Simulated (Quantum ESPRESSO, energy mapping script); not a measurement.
# Spin model of CrBr2 from collinear orders (strain in the xy plane -3 %)

Aim: the exchange couplings of CrBr2 from the energies of a few collinear orders, and the ordering temperature that they give.

Main program and level: Quantum ESPRESSO 7.5; PBE with U = 3.5 eV on Cr d, ortho-atomic projectors; plane waves, U on orthogonalised atomic orbitals unless named otherwise, collinear spin, no spin–orbit coupling.

## (1) The structure

Symmetry: C2/m, No. 12, monoclinic system. Conventional cell: a = 7.265 Å, b = 3.552 Å, c = 6.504 Å, α = 90.00°, β = 96.22°, γ = 90.00°. Cr has 6 Br at 2.50 to 3.13 Å nearest. Br has 3 Cr at 2.50 to 3.13 Å nearest. Farther neighbours and most contacts between anions are not listed.

The cell comes from a database of computed structures, and need not be the one that the compound takes in experiment.

This cell differs from the given one by: strain in the xy plane -3 %. Atoms follow the cell and are not relaxed.

A Hubbard U penalises fractional filling of the shell. It raises the cost of virtual hops to the neighbours, so couplings that rest on such hops usually weaken. These runs use Quantum ESPRESSO.

## (2) Run 1 (parallel; cell A, 6 atoms)

Each cell gets its own parallel run on the same mesh, so that most of the mesh error cancels in the differences.

The potential files are GBRV's for PBE; pw.x takes the functional from them.

pw.in

```
&control
  calculation = 'scf'
  prefix = 'pw'
  outdir = './tmp/'
  pseudo_dir = './pseudo/'
  verbosity = 'low'
/
&system
  ibrav = 0
  nat = 6
  ntyp = 2
  ecutwfc = 45
  ecutrho = 360
  nbnd = 44
  occupations = 'smearing'
  smearing = 'fd'
  degauss = 0.00367493
  nspin = 2
  starting_magnetization(1) = 0.2143
/
&electrons
  conv_thr = 1.5e-08
  electron_maxstep = 120
  mixing_beta = 0.3
  mixing_mode = 'plain'
/
ATOMIC_SPECIES
  Cr 51.9961 Cr.upf
  Br 79.9040 Br.upf
CELL_PARAMETERS angstrom
  3.63232893 -1.77612335 0.00000000
  0.70504159 0.00000000 -6.46594600
  3.63232893 5.32837005 0.00000000
ATOMIC_POSITIONS crystal
  Cr 0.00000000 0.00000000 0.00000000
  Cr 0.50000000 0.00000000 0.50000000
  Br 0.96866100 0.76677200 0.32288700
  Br 0.46866100 0.76677200 0.82288700
  Br 0.53133900 0.23322800 0.17711300
  Br 0.03133900 0.23322800 0.67711300
K_POINTS automatic
  5 4 3 0 0 0
HUBBARD {ortho-atomic}
U Cr-3d 3.5
```

The run is started by

```console
$ OMP_NUM_THREADS=1 mpirun -n 4 pw.x -nk 4 -in pw.in > pw.out
```

Output:

```text
Program PWSCF v.7.5 starts
[...]
unit-cell volume          =    1126.0222 (a.u.)^3
     number of atoms/cell      =            6
[...]
number of electrons       =        56.00
     number of Kohn-Sham states=           44
     kinetic-energy cutoff     =      45.0000  Ry
     charge density cutoff     =     360.0000  Ry
     scf convergence threshold =      1.5E-08
[...]
Exchange-correlation=  SLA  PW   PBX  PBC
[...]
Hubbard projectors: ortho-atomic
     Hubbard parameters of DFT+U (Dudarev formulation) in eV:
[...]
atomic species   magnetization
[...]
2 Sym. Ops., with inversion, found
[...]
number of k points=    31  Fermi-Dirac smearing, width (Ry)=  0.0037
[...]
Number of occupied Hubbard levels =    6.8000
     Atomic wfc used for Hubbard projectors are orthogonalized
[...]
iteration #  1     ecut=    45.00 Ry     beta= 0.30
[...]
Number of occupied Hubbard levels =    8.9773
[...]
total energy              =    -538.42656927 Ry
     estimated scf accuracy    <       0.35006045 Ry
     total magnetization       =     8.00 Bohr mag/cell
     absolute magnetization    =     8.46 Bohr mag/cell
     iteration #  2     ecut=    45.00 Ry     beta= 0.30
[...]
total energy              =    -538.48730327 Ry
     estimated scf accuracy    <       0.07485592 Ry
     total magnetization       =     8.00 Bohr mag/cell
     absolute magnetization    =     8.33 Bohr mag/cell
     iteration #  3     ecut=    45.00 Ry     beta= 0.30
[...]
total energy              =    -538.50704755 Ry
     estimated scf accuracy    <       0.02210374 Ry
     total magnetization       =     8.00 Bohr mag/cell
     absolute magnetization    =     8.41 Bohr mag/cell
     iteration #  4     ecut=    45.00 Ry     beta= 0.30
[...]
total energy              =    -538.51516868 Ry
     estimated scf accuracy    <       0.00748883 Ry
     total magnetization       =     8.00 Bohr mag/cell
     absolute magnetization    =     8.42 Bohr mag/cell
     iteration #  5     ecut=    45.00 Ry     beta= 0.30
[...]
total energy              =    -538.51591473 Ry
     estimated scf accuracy    <       0.00059960 Ry
     total magnetization       =     8.00 Bohr mag/cell
     absolute magnetization    =     8.45 Bohr mag/cell
     iteration #  6     ecut=    45.00 Ry     beta= 0.30
[...]
total energy              =    -538.51605304 Ry
     estimated scf accuracy    <       0.00008833 Ry
     total magnetization       =     8.00 Bohr mag/cell
     absolute magnetization    =     8.46 Bohr mag/cell
     iteration #  7     ecut=    45.00 Ry     beta= 0.30
[...]
total energy              =    -538.51608156 Ry
     estimated scf accuracy    <       0.00001158 Ry
     total magnetization       =     8.00 Bohr mag/cell
     absolute magnetization    =     8.46 Bohr mag/cell
     iteration #  8     ecut=    45.00 Ry     beta= 0.30
[...]
total energy              =    -538.51608655 Ry
     estimated scf accuracy    <       0.00000348 Ry
     total magnetization       =     8.00 Bohr mag/cell
     absolute magnetization    =     8.46 Bohr mag/cell
     iteration #  9     ecut=    45.00 Ry     beta= 0.30
[...]
total energy              =    -538.51608796 Ry
     estimated scf accuracy    <       0.00000098 Ry
     total magnetization       =     8.00 Bohr mag/cell
     absolute magnetization    =     8.46 Bohr mag/cell
     iteration # 10     ecut=    45.00 Ry     beta= 0.30
[...]
total energy              =    -538.51608859 Ry
     estimated scf accuracy    <       0.00000008 Ry
     total magnetization       =     8.00 Bohr mag/cell
     absolute magnetization    =     8.46 Bohr mag/cell
     iteration # 11     ecut=    45.00 Ry     beta= 0.30
[...]
total energy              =    -538.51608883 Ry
     estimated scf accuracy    <       0.00000003 Ry
     total magnetization       =     8.00 Bohr mag/cell
     absolute magnetization    =     8.46 Bohr mag/cell
     iteration # 12     ecut=    45.00 Ry     beta= 0.30
[...]
total energy              =    -538.51608895 Ry
     estimated scf accuracy    <       0.00000002 Ry
     total magnetization       =     8.00 Bohr mag/cell
     absolute magnetization    =     8.46 Bohr mag/cell
     iteration # 13     ecut=    45.00 Ry     beta= 0.30
[...]
Magnetic moment per site  (integrated on atomic sphere of radius R)
     atom   1 (R=0.255)  charge= 12.0436  magn=  3.5496
     atom   2 (R=0.255)  charge= 12.0434  magn=  3.5496
     atom   3 (R=0.255)  charge=  4.7418  magn= -0.0280
     atom   4 (R=0.255)  charge=  4.7418  magn= -0.0280
     atom   5 (R=0.255)  charge=  4.7418  magn= -0.0280
     atom   6 (R=0.255)  charge=  4.7418  magn= -0.0280
[...]
-0.005  0.031 -0.000  0.009  0.000
       0.000 -0.000  0.111 -0.000 -0.055
       0.002  0.009 -0.000  0.032  0.000
      -0.000  0.000 -0.055  0.000  0.052
     Number of occupied Hubbard levels =    8.9274
 ------ SPIN UP ------------
          k = 0.0000 0.0000 0.0000 (  5709 PWs)   bands (ev):
   -67.5421 -67.5412 -39.0551 -39.0382 -39.0367 -39.0344 -38.6857 -38.6855
   -10.7355 -10.0686 -10.0114  -9.8603  -0.8245  -0.7097   0.4948   0.7623
     0.8545   1.1423   1.5805   1.6044   2.0091   2.2133   2.3742   2.4342
     2.4529   2.7336   2.8791   2.9415   2.9788   3.0746   4.2852   4.3190
     6.8454   6.8932   8.0647   9.1587   9.4749   9.5416  11.4703  12.0217
    12.4074  13.9579  14.1099  14.3729
          k = 0.0928 0.1897 0.0101 (  5734 PWs)   bands (ev):
   -67.5418 -67.5414 -39.0509 -39.0424 -39.0362 -39.0350 -38.6857 -38.6856
   -10.5768 -10.2227 -10.0125  -9.9024  -0.4032  -0.1998   0.3872   0.7006
     0.8406   1.0563   1.2327   1.3273   1.6492   1.8953   2.1260   2.5478
     2.5807   2.7470   2.8375   3.0049   3.1486   3.4050   4.0710   4.1879
     6.5719   6.7271   9.1348   9.8127   9.9376  10.0285  11.6473  12.3553
    12.4811  13.0130  13.7030  13.8235
          k = 0.0000 0.0000-0.1563 (  5735 PWs)   bands (ev):
[...]
12.6749  13.0898  13.3778  14.3544
          k = 0.0928 0.1897-0.1462 (  5735 PWs)   bands (ev):
[...]
12.6507  12.8745  13.4003  13.5043
          k =-0.0928-0.1897-0.1664 (  5730 PWs)   bands (ev):
[...]
12.5157  13.0969  13.4362  13.5504
          k = 0.0000 0.0000 0.3127 (  5748 PWs)   bands (ev):
[...]
12.3862  12.8682  13.7692  14.1126
          k = 0.0928 0.1897 0.3228 (  5750 PWs)   bands (ev):
[...]
12.7341  12.8489  13.3381  13.7099
          k = 0.1670-0.1138 0.0182 (  5720 PWs)   bands (ev):
[...]
12.5841  13.2020  13.7774  13.7975
          k = 0.2597 0.0759 0.0283 (  5747 PWs)   bands (ev):
[...]
12.1338  12.6232  12.8511  13.2720
          k = 0.0742-0.3035 0.0081 (  5738 PWs)   bands (ev):
[...]
12.6415  12.9358  13.2102  13.5869
          k = 0.1670-0.1138-0.1381 (  5735 PWs)   bands (ev):
[...]
k = 0.2597 0.0759-0.1280 (  5741 PWs)   bands (ev):
[...]
k = 0.0742-0.3035-0.1482 (  5737 PWs)   bands (ev):
[...]
k = 0.1670-0.1138 0.3309 (  5732 PWs)   bands (ev):
[...]
[... cut ...]
[...]
k = 0.0928 0.1897-0.1462 (  5735 PWs)   bands (ev):
[...]
k =-0.0928-0.1897-0.1664 (  5730 PWs)   bands (ev):
[...]
k = 0.0000 0.0000 0.3127 (  5748 PWs)   bands (ev):
[...]
k = 0.0928 0.1897 0.3228 (  5750 PWs)   bands (ev):
[...]
k = 0.1670-0.1138 0.0182 (  5720 PWs)   bands (ev):
[...]
k = 0.2597 0.0759 0.0283 (  5747 PWs)   bands (ev):
[...]
k = 0.0742-0.3035 0.0081 (  5738 PWs)   bands (ev):
[...]
k = 0.1670-0.1138-0.1381 (  5735 PWs)   bands (ev):
[...]
k = 0.2597 0.0759-0.1280 (  5741 PWs)   bands (ev):
[...]
k = 0.0742-0.3035-0.1482 (  5737 PWs)   bands (ev):
[...]
k = 0.1670-0.1138 0.3309 (  5732 PWs)   bands (ev):
[...]
k = 0.2597 0.0759 0.3410 (  5734 PWs)   bands (ev):
[...]
k = 0.0742-0.3035 0.3208 (  5745 PWs)   bands (ev):
[...]
k = 0.1670-0.1138 0.1745 (  5729 PWs)   bands (ev):
[...]
k = 0.2597 0.0759 0.1847 (  5751 PWs)   bands (ev):
[...]
k = 0.0742-0.3035 0.1644 (  5736 PWs)   bands (ev):
[...]
k = 0.3339-0.2276 0.0364 (  5734 PWs)   bands (ev):
[...]
k = 0.3339-0.2276-0.1199 (  5736 PWs)   bands (ev):
[...]
k = 0.4267-0.0379-0.1098 (  5754 PWs)   bands (ev):
[...]
k = 0.2412-0.4174-0.1300 (  5759 PWs)   bands (ev):
[...]
k = 0.4267-0.0379 0.3592 (  5741 PWs)   bands (ev):
[...]
13.4374  13.8042  13.8412  14.2807
          k = 0.2412-0.4174 0.3390 (  5765 PWs)   bands (ev):
[...]
13.7272  13.7486  13.9689  14.2806
          k = 0.3339-0.2276 0.1927 (  5732 PWs)   bands (ev):
[...]
12.8180  13.9459  14.1575  14.1637
          k = 0.4267-0.0379 0.2029 (  5757 PWs)   bands (ev):
[...]
13.1107  13.5560  13.7224  14.0807
          k = 0.2412-0.4174 0.1826 (  5747 PWs)   bands (ev):
   -63.5977 -63.5973 -35.4290 -35.4149 -35.4053 -35.4021 -34.2682 -34.2653
   -10.2157 -10.1156 -10.0607  -9.9235   0.0831   0.1898   0.6589   0.6601
     1.3116   1.8342   1.9171   1.9280   2.1532   2.1912   2.2182   2.6215
     8.3007   8.4730   8.7883   8.9234   9.2800   9.3882   9.5915   9.6851
     9.7311  10.0719  10.5171  10.6579  10.7911  11.6876  12.7697  13.1577
    13.2659  13.6679  13.9398  14.0791
     the Fermi energy is     5.3380 ev
!    total energy              =    -538.51608905 Ry
     estimated scf accuracy    <          3.5E-09 Ry
     smearing contrib. (-TS)   =      -0.00000000 Ry
     internal energy E=F+TS    =    -538.51608905 Ry
     The total energy is F=E-TS. E is the sum of the following terms:
     one-electron contribution =    -345.43634111 Ry
     hartree contribution      =     188.90544690 Ry
     xc contribution           =    -150.05336548 Ry
     ewald contribution        =    -232.05911155 Ry
     Hubbard energy            =       0.12728218 Ry
     total magnetization       =     8.00 Bohr mag/cell
     absolute magnetization    =     8.46 Bohr mag/cell
     convergence has been achieved in  13 iterations
=------------------------------------------------------------------------------=
   JOB DONE.
=------------------------------------------------------------------------------=
```

It took 2.2 min on 4 MPI ranks of Arm Neoverse V1, shared host; peak memory 1.2 GiB; 8.6 min of CPU time.

Spin moment in the sphere by atom:

| atom | spin moment in the sphere (μB) |
| --- | --- |
| Cr1 | 3.55 |
| Cr2 | 3.55 |
| Br3 | -0.03 |
| Br4 | -0.03 |
| Br5 | -0.03 |
| Br6 | -0.03 |

The run ends ferromagnetic.

## (3) Order 2: compensated +−, cell A of 6 atoms

This order reverses 2 of the 2 neighbours at 3.55 Å, 2 of the 4 neighbours at 4.04 Å and 0 of the 2 neighbours at 6.50 Å, counted for an average magnetic atom.

Edit pw.in of step 2 so:

```diff
@@ -10,6 +10,6 @@
   nat = 6
-  ntyp = 2
+  ntyp = 3
   ecutwfc = 45
   ecutrho = 360
-  nbnd = 44
+  nbnd = 40
   occupations = 'smearing'
@@ -19,2 +19,3 @@
   starting_magnetization(1) = 0.2143
+  starting_magnetization(2) = -0.2143
 /
@@ -27,3 +28,4 @@
 ATOMIC_SPECIES
-  Cr 51.9961 Cr.upf
+  Cr1 51.9961 Cr.upf
+  Cr2 51.9961 Cr.upf
   Br 79.9040 Br.upf
@@ -34,4 +36,4 @@
 ATOMIC_POSITIONS crystal
-  Cr 0.00000000 0.00000000 0.00000000
-  Cr 0.50000000 0.00000000 0.50000000
+  Cr1 0.00000000 0.00000000 0.00000000
+  Cr2 0.50000000 0.00000000 0.50000000
   Br 0.96866100 0.76677200 0.32288700
@@ -43,2 +45,3 @@
 HUBBARD {ortho-atomic}
-U Cr-3d 3.5
+U Cr1-3d 3.5
+U Cr2-3d 3.5
```

Output:

```text
[banner, memory and clock lines left out]
Program PWSCF v.7.5 starts
[...]
unit-cell volume          =    1126.0222 (a.u.)^3
     number of atoms/cell      =            6
[...]
number of electrons       =        56.00
     number of Kohn-Sham states=           40
     kinetic-energy cutoff     =      45.0000  Ry
     charge density cutoff     =     360.0000  Ry
     scf convergence threshold =      1.5E-08
[...]
Exchange-correlation=  SLA  PW   PBX  PBC
[...]
Hubbard projectors: ortho-atomic
     Hubbard parameters of DFT+U (Dudarev formulation) in eV:
[...]
atomic species   magnetization
[...]
2 Sym. Ops., with inversion, found
[...]
number of k points=    31  Fermi-Dirac smearing, width (Ry)=  0.0037
[...]
Number of occupied Hubbard levels =    6.8000
     Atomic wfc used for Hubbard projectors are orthogonalized
[...]
iteration #  1     ecut=    45.00 Ry     beta= 0.30
[...]
Number of occupied Hubbard levels =    8.9931
[...]
total energy              =    -538.43070352 Ry
     estimated scf accuracy    <       0.34614180 Ry
     total magnetization       =     0.00 Bohr mag/cell
     absolute magnetization    =     8.32 Bohr mag/cell
     iteration #  2     ecut=    45.00 Ry     beta= 0.30
[...]
total energy              =    -538.48802601 Ry
     estimated scf accuracy    <       0.07630470 Ry
     total magnetization       =     0.00 Bohr mag/cell
     absolute magnetization    =     8.23 Bohr mag/cell
     iteration #  3     ecut=    45.00 Ry     beta= 0.30
[...]
total energy              =    -538.50783559 Ry
     estimated scf accuracy    <       0.02206779 Ry
     total magnetization       =     0.00 Bohr mag/cell
     absolute magnetization    =     8.34 Bohr mag/cell
[...]
total energy              =    -538.51784609 Ry
[...]
iteration # 13     ecut=    45.00 Ry     beta= 0.30
[...]
total energy              =    -538.51784618 Ry
     estimated scf accuracy    <       0.00000002 Ry
     total magnetization       =    -0.00 Bohr mag/cell
     absolute magnetization    =     8.39 Bohr mag/cell
     iteration # 14     ecut=    45.00 Ry     beta= 0.30
[...]
Magnetic moment per site  (integrated on atomic sphere of radius R)
     atom   1 (R=0.255)  charge= 12.0422  magn=  3.5348
     atom   2 (R=0.255)  charge= 12.0419  magn= -3.5347
[...]
-10.7178 -10.0800 -10.0202  -9.8644  -0.5573  -0.4097   0.5462   1.0188
     1.1846   1.4547   1.6336   2.1180   2.2503   2.4915   2.5792   2.9334
[...]
k = 0.0928 0.1897 0.0101 (  5734 PWs)   bands (ev):
[...]
k = 0.0000 0.0000-0.1563 (  5735 PWs)   bands (ev):
[...]
k = 0.0928 0.1897-0.1462 (  5735 PWs)   bands (ev):
[...]
k =-0.0928-0.1897-0.1664 (  5730 PWs)   bands (ev):
[...]
k = 0.0000 0.0000 0.3127 (  5748 PWs)   bands (ev):
[...]
k = 0.1670-0.1138 0.0182 (  5720 PWs)   bands (ev):
[...]
k = 0.0742-0.3035 0.0081 (  5738 PWs)   bands (ev):
[...]
k = 0.1670-0.1138-0.1381 (  5735 PWs)   bands (ev):
[...]
k = 0.2597 0.0759-0.1280 (  5741 PWs)   bands (ev):
[...]
k = 0.0742-0.3035-0.1482 (  5737 PWs)   bands (ev):
[...]
[... cut ...]
[...]
------ SPIN DOWN ----------
[...]
k = 0.0000 0.0000-0.1563 (  5735 PWs)   bands (ev):
[...]
k = 0.0928 0.1897-0.1462 (  5735 PWs)   bands (ev):
[...]
k =-0.0928-0.1897-0.1664 (  5730 PWs)   bands (ev):
[...]
k = 0.1670-0.1138 0.0182 (  5720 PWs)   bands (ev):
[...]
k = 0.1670-0.1138-0.1381 (  5735 PWs)   bands (ev):
[...]
k = 0.2597 0.0759-0.1280 (  5741 PWs)   bands (ev):
[...]
k = 0.0742-0.3035-0.1482 (  5737 PWs)   bands (ev):
[...]
k = 0.2597 0.0759 0.3410 (  5734 PWs)   bands (ev):
[...]
k = 0.2597 0.0759 0.1847 (  5751 PWs)   bands (ev):
[...]
k = 0.3339-0.2276-0.1199 (  5736 PWs)   bands (ev):
[...]
k = 0.4267-0.0379-0.1098 (  5754 PWs)   bands (ev):
[...]
k = 0.2412-0.4174-0.1300 (  5759 PWs)   bands (ev):
[...]
k = 0.4267-0.0379 0.2029 (  5757 PWs)   bands (ev):
[...]
k = 0.2412-0.4174 0.1826 (  5747 PWs)   bands (ev):
[...]
2.8857   2.9477   3.1136   3.9816   6.5488   8.7193   8.8080   9.0366
     9.4345   9.7018  10.0290  10.0879  10.5527  11.3387  12.5720  12.8888
     the Fermi energy is     5.2760 ev
!    total energy              =    -538.51784623 Ry
     estimated scf accuracy    <          2.7E-09 Ry
     smearing contrib. (-TS)   =      -0.00000000 Ry
     internal energy E=F+TS    =    -538.51784623 Ry
     The total energy is F=E-TS. E is the sum of the following terms:
     one-electron contribution =    -345.41469362 Ry
     hartree contribution      =     188.87141004 Ry
     xc contribution           =    -150.04500159 Ry
     ewald contribution        =    -232.05911155 Ry
     Hubbard energy            =       0.12955048 Ry
     total magnetization       =     0.00 Bohr mag/cell
     absolute magnetization    =     8.39 Bohr mag/cell
     convergence has been achieved in  14 iterations
```

The job ended after 2.1 min (4 MPI ranks; peak memory 1.2 GiB; 8.5 min of CPU time).

Spin moment in the sphere by atom:

| atom | spin moment in the sphere (μB) |
| --- | --- |
| Cr1 | 3.53 |
| Cr2 | -3.53 |
| Br3 | -0.01 |
| Br4 | 0.01 |
| Br5 | 0.01 |
| Br6 | -0.01 |

The run ends antiferromagnetic, 11.95 meV a magnetic atom below the parallel order of its cell, a difference that unlike orbital or electronic states can set, not exchange alone.

## (4) Order 3: parallel, cell B of 6 atoms

The parallel order again, as the reference for this cell.

This run holds the same structure in another cell (a 4.043 → 3.552 Å, b 6.504 → 7.317 Å, c 6.449 → 7.265 Å, α 86.5 → 113.6°, β 81.8 → 90.0°, γ 84.4 → 104.0°).

pw.in

```
&control
  calculation = 'scf'
  prefix = 'pw'
  outdir = './tmp/'
  pseudo_dir = './pseudo/'
  verbosity = 'low'
/
&system
  ibrav = 0
  nat = 6
  ntyp = 2
  ecutwfc = 45
  ecutrho = 360
  nbnd = 44
  occupations = 'smearing'
  smearing = 'fd'
  degauss = 0.00367493
  nspin = 2
  starting_magnetization(1) = 0.2143
/
&electrons
  conv_thr = 1.5e-08
  electron_maxstep = 120
  mixing_beta = 0.3
  mixing_mode = 'plain'
/
ATOMIC_SPECIES
  Cr 51.9961 Cr.upf
  Br 79.9040 Br.upf
CELL_PARAMETERS angstrom
  0.00000000 -3.55224670 0.00000000
  -2.92728734 1.77612335 -6.46594600
  7.26465786 0.00000000 0.00000000
ATOMIC_POSITIONS crystal
  Cr 0.00000000 0.00000000 0.00000000
  Cr 0.50000000 0.00000000 0.50000000
  Br 0.88338600 0.76677200 0.52916000
  Br 0.38338600 0.76677200 0.02916000
  Br 0.61661400 0.23322800 0.97084000
  Br 0.11661400 0.23322800 0.47084000
K_POINTS automatic
  6 6 3 0 0 0
HUBBARD {ortho-atomic}
U Cr-3d 3.5
```

Output:

```text
[banner, memory and clock lines left out]
Program PWSCF v.7.5 starts
[...]
unit-cell volume          =    1126.0222 (a.u.)^3
     number of atoms/cell      =            6
[...]
number of electrons       =        56.00
     number of Kohn-Sham states=           44
     kinetic-energy cutoff     =      45.0000  Ry
     charge density cutoff     =     360.0000  Ry
[...]
The total energy is F=E-TS. E is the sum of the following terms:
     one-electron contribution =    -345.43651981 Ry
     hartree contribution      =     188.90579902 Ry
     xc contribution           =    -150.05348412 Ry
     ewald contribution        =    -232.05911155 Ry
     Hubbard energy            =       0.12726472 Ry
     total magnetization       =     8.00 Bohr mag/cell
     absolute magnetization    =     8.46 Bohr mag/cell
     convergence has been achieved in  13 iterations
[key lines of the parts left out:]
!    total energy              =    -538.51605173 Ry
the Fermi energy is     5.3467 ev
```

Wall time 2.1 min (4 MPI ranks); peak memory 1.1 GiB.

The run ends ferromagnetic. For each magnetic atom its energy differs from the parallel run of the first cell by 0.25 meV, an error that one common reference would have brought in.

(Part 1 of 2 ends here.)

[Logs and program files are shortened in this print: banners, set-up blocks, solver, clock and traceback lines can be left out without a mark of their own.]

[Logs are printed without paths, hosts, clocks, repeated set-up lines and the standing remarks that a program may print on its own settings, such as how far it seeks lower states.]

[Hosts, paths, dates, database ids (printed as entryN), source tags and the programs' standing remarks are cut or masked in the printed files.]

[Where a cell is said to come from a database of computed structures, the database is the Materials Project.]
